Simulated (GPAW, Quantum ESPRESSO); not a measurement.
Consider LiB (P6_3/mmc).

```cif
data_structure
_symmetry_space_group_name_H-M 'P 1'
_symmetry_Int_Tables_number 1
_cell_length_a 4.0097
_cell_length_b 4.0097
_cell_length_c 3.0954
_cell_angle_alpha 90.000
_cell_angle_beta 90.000
_cell_angle_gamma 120.000
_cell_volume 43.10
loop_
_atom_site_label
_atom_site_type_symbol
_atom_site_fract_x
_atom_site_fract_y
_atom_site_fract_z
_atom_site_occupancy
B1 B 0.00000 0.00000 0.75000 1
B2 B 0.00000 0.00000 0.25000 1
Li3 Li 0.66667 0.33333 0.75000 1
Li4 Li 0.33333 0.66667 0.25000 1
```

Absorber: atom 1, with 2 B at 1.55 Å (linear, site symmetry -6m2). Method: GPAW, LDA, excited-electron core hole (neutral cell), 12-atom cell with 5.1 Å between holes, 6×6×6 k points, dipole transitions, Gaussian full width 0.9 eV up to 4 eV, rising linearly to 3.5 eV at 25 eV.

**Question.** Predict the near-edge structure at the B K edge.

Main maxima up to 24 eV above the zero (height): 1.2 eV (0.86), 4.3 eV (1.99), 7.5 eV (1.76), 11.5 eV (1.00) and 19.4 eV (1.15). A K edge sees empty p states on the absorber. The total-energy difference is 189.71 eV. One term is added: -5.56 eV, since the hole is spin-paired here and a spin-polarised one costs that much less in the free atom (computed apart). The photon energy is then 184.15 eV. The functional leaves an error in such absolute values: in the free atom LDA prices this hole 2.2 eV below PBE (computed apart), and PBE is itself good to a few eV.

The B K spectrum (energy from the lowest empty level; intensity scaled to a mean of 1 over the first 20 eV; polarised curves are means over the symmetry-equivalent atoms):

```tsv
E (eV)	isotropic	ε ⊥ c	ε ∥ c
-2.0	0.00	0.00	0.00
-1.0	0.00	0.00	0.00
0.0	0.35	0.52	0.02
1.0	0.84	1.23	0.06
2.0	0.71	1.02	0.09
3.0	0.92	1.22	0.31
4.0	1.85	2.39	0.76
5.0	1.61	1.94	0.95
6.0	1.32	1.59	0.78
7.0	1.56	1.71	1.27
8.0	1.59	1.58	1.61
9.0	0.79	0.75	0.85
10.0	0.70	0.78	0.53
11.0	0.95	1.10	0.66
12.0	0.95	0.96	0.94
13.0	0.78	0.73	0.88
14.0	0.56	0.57	0.56
15.0	0.48	0.44	0.56
16.0	0.59	0.44	0.89
17.0	0.81	0.59	1.25
18.0	1.03	0.81	1.46
19.0	1.14	0.97	1.48
20.0	1.13	0.98	1.44
21.0	1.04	0.86	1.40
22.0	0.91	0.70	1.34
23.0	0.85	0.58	1.40
24.0	0.88	0.53	1.57
25.0	0.89	0.52	1.64
26.0	0.84	0.50	1.54
27.0	0.76	0.47	1.35
28.0	0.68	0.46	1.11
29.0	0.58	0.48	0.77
30.0	0.49	0.51	0.45
```

The holes are only 5.1 Å apart, so the shape is probably not converged with cell size; no larger cell was run here. The structure is a computed Materials Project entry and may be a hypothetical form.

What the underlying runs cost (GPAW, LDA, LiB, cutoff 500 eV), all on 4 MPI ranks of Arm Neoverse V2, shared host:

| run | atoms | k-mesh | spectrum's k-mesh | empty bands | core hole | wall time |
| --- | --- | --- | --- | --- | --- | --- |
| SCF | 4 | 7×7×8 | – | – | – | 8.7 s |
| core-level spectrum | 12 | 5×5×5 | 6×6×6 | 80 | XCH | 2.9 min |

[Banner, clock and machine lines of the logs are left out without a mark of their own.]

[Logs are printed without paths, hosts, clocks, repeated set-up lines and the standing remarks that a program may print on its own settings, such as how far it seeks lower states.]

[Hosts, paths, dates, database ids (printed as entryN), source tags and the programs' standing remarks are cut or masked in the printed files.]

[Lists of maxima count a maximum above −3 eV only where it reaches 4 % of the highest in the window and stands out from its surroundings by 2 % of it (1.5 % where it reaches 55 %); shoulders and weaker maxima are passed over, and of the rest the first, up to two pre-edge ones and the few strongest are named.]

[This study's Quantum ESPRESSO runs used version 7.5.]
